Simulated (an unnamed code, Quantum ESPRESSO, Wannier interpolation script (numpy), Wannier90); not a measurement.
# HgPt: spin Hall conductivity from Wannier functions, part 3 of 3

How well does HgPt turn a charge current into a spin current?

Quantum ESPRESSO and Wannier90; PBE, plane waves, spinors with spin–orbit coupling; Wannier interpolation.

So far. Step 8 (Berry-phase sums): The model follows the run's bands within 1.5 eV of the Fermi energy to 20 meV r.m.s. and 52 meV at worst, inside the 50 and 400 meV that were set as limits. Step 8 (Berry-phase sums): On the meshes from coarse to fine the spin Hall component z:xy at 300 K reads 516, 517 and 494 (hbar/e) S/cm. The last step changes it by about 4 %.

## 9. Spin Hall conductivity by postw90

Level of this step: PBE plane-wave DFT on spinors with spin-orbit coupling, PseudoDojo norm-conserving fully relativistic potentials; Wannier interpolation, rigid bands, intrinsic parts (Wannier90).

postw90 gives one component by its own formula, as a check of size and sign.

The input, w.win:

```
(the same file with)
berry = true
berry_task = shc
shc_method = qiao
berry_kmesh = 15 15 12
shc_alpha = 1
shc_beta = 2
shc_gamma = 3
kubo_adpt_smr = false
kubo_smr_fixed_en_width = 0.02
fermi_energy_min = 20.6727
fermi_energy_max = 22.6727
fermi_energy_step = 0.1
```

On the command line:

```
> OMP_NUM_THREADS=1 mpirun -n 2 postw90.x w > shc.out
```

The log of the run:

```text
[excerpt: banners, tables of k-points and intermediate centres left out]
                                    SYSTEM
                                    ------
                              Lattice Vectors (Ang)
                    a_1     2.971000   0.000000   0.000000
                    a_2     0.000000   2.971000   0.000000
                    a_3     0.000000   0.000000   3.825000
                   Unit Cell Volume:      33.76267  (Ang^3)
                        Reciprocal-Space Vectors (Ang^-1)
                    b_1     2.114839   0.000000   0.000000
                    b_2     0.000000   2.114839   0.000000
                    b_3     0.000000   0.000000   1.642663
 *----------------------------------------------------------------------------*
 |   Site       Fractional Coordinate          Cartesian Coordinate (Ang)     |
 +----------------------------------------------------------------------------+
 | hg   1   0.00000   0.00000   0.00000   |    0.00000   0.00000   0.00000    |
 | pt   1   0.50000   0.50000   0.50000   |    1.48550   1.48550   1.91250    |
 *----------------------------------------------------------------------------*
 *-------------------------------- POSTW90 -----------------------------------*
 |  Number of Wannier Functions               :                36             |
 |  Number of electrons per state             :                 1             |
 |  Scissor shift applied to conduction bands :             0.000             |
 |  Number of valence bands                   :       not defined             |
 |  Fermi energy     :      21 steps from   20.673 to   22.673 eV             |
 |  Output verbosity (1=low, 5=high)          :                 1             |
 |  Timing Level (1=low, 5=high)              :                 1             |
[... cut ...]
 +----------------------------------------------------------------------------+
 | Completeness relation is fully satisfied [Eq. (B1), PRB 56, 12847 (1997)]  |
 +----------------------------------------------------------------------------+
 |                  b_k Vectors (Ang^-1) and Weights (Ang^2)                  |
 |                  ----------------------------------------                  |
 |            No.         b_k(x)      b_k(y)      b_k(z)        w_b           |
 |            ---        --------------------------------     --------        |
 +----------------------------------------------------------------------------+
 |                           b_k Directions (Ang^-1)                          |
 |                           -----------------------                          |
 |            No.           x           y           z                         |
 |            ---        --------------------------------                     |
 +----------------------------------------------------------------------------+
 Reading restart information from file w.chk :
 written on   at 20:04:10 ... done
 Reading overlaps from w.mmn in get_AA_R
 Reading spin matrices from w.spn in get_SS_R : Created
 Reading spin matrices from w.spn in get_SHC_R : Created
 Reading overlaps from w.mmn in get_SHC_R
 Properties calculated in module  b e r r y
   * Spin Hall Conductivity
     Qiao's SHC (Phys.Rev.B 98.214402)
     Fermi energy scan
 Calculation started
   k-points       wall      diff
 Interpolation grid: 15 15 12
 Using fixed smearing
       fixed smearing width    0.020 eV
 Output data files related to Spin Hall conductivity:
   * w-shc-fermiscan.dat
 All done: postw90 exiting
```

T = 0 K, mesh [15, 15, 12]. Table of spin Hall conductivity, z:xy by shift of the Fermi energy, zero at the Fermi energy typed for the model:

```csv
shift of the Fermi energy (eV),"spin Hall conductivity, z:xy ((hbar/e) S/cm)"
-1.000,701
-0.900,584
-0.800,649
-0.700,985
-0.600,540
-0.500,473
-0.400,511
-0.300,490
-0.200,446
-0.100,386
0.000,376
0.100,406
0.200,395
0.300,342
0.400,322
0.500,270
0.600,285
0.700,257
0.800,240
0.900,225
1.000,175
```

The scan is centred on the Fermi energy typed for the model. At zero temperature and on this coarse mesh it is a rough check: at zero shift it gives 376, and the dense sum at 300 K gave 494 for this component, at a Fermi energy moved by -124 meV.

## 10. Size in conductance quanta

The volume an atom is 16.88 Å³, and its cube root, d = 2.57 Å, serves as a length scale. One conductance quantum over that length gives (e²/h)/d = 3.874×10⁻⁵ S / 2.57×10⁻⁸ cm = 1507 S/cm. The computed 494 (ħ/e) × S/cm is 0.33 of that. For a sample with a resistivity of 50 μΩ cm (σ = 2×10⁴ S/cm, a value assumed for the example) the spin Hall angle, θ = (2e/ħ) σ_s/σ, would be 2 × 494/20000 = 4.9 %; authors who leave out the factor 2 quote half of that.

## 11. Summary of results

```
spin Hall conductivity z:xy (spin:current,field) at 300 K                                        : 494 (hbar/e) S/cm
orbital Hall conductivity z:xy at 300 K, atom-centred L of d and f shells and p of p-block atoms : 721 (hbar/e) S/cm
Wannier functions                                                                                : 36, miss along the path 20 meV r.m.s. near the Fermi energy
```

What this shows: The spin Hall conductivity z:xy is 494 (hbar/e) S/cm, a sizeable value. Within ±1.0 eV this spin Hall component is largest in size, about 713, with the Fermi energy shifted by -0.80 eV; away from zero shift the mesh wasn't checked. Only the intrinsic part is computed; wherever there are carriers, scattering adds side-jump and skew parts of either sign.

[Logs and program files are shortened in this print: banners, set-up blocks, solver, clock and traceback lines can be left out without a mark of their own.]

[Logs are printed without paths, hosts, clocks, repeated set-up lines and the standing remarks that a program may print on its own settings, such as how far it seeks lower states.]

[Hosts, paths, dates, database ids (printed as entryN), source tags and the programs' standing remarks are cut or masked in the printed files.]

[Where a cell is said to come from a database of computed structures, the database is the Materials Project.]

[Lattice constants of own cells that a recipe calls measured were typed without a cited source.]

[This study's Quantum ESPRESSO runs used version 7.5.]
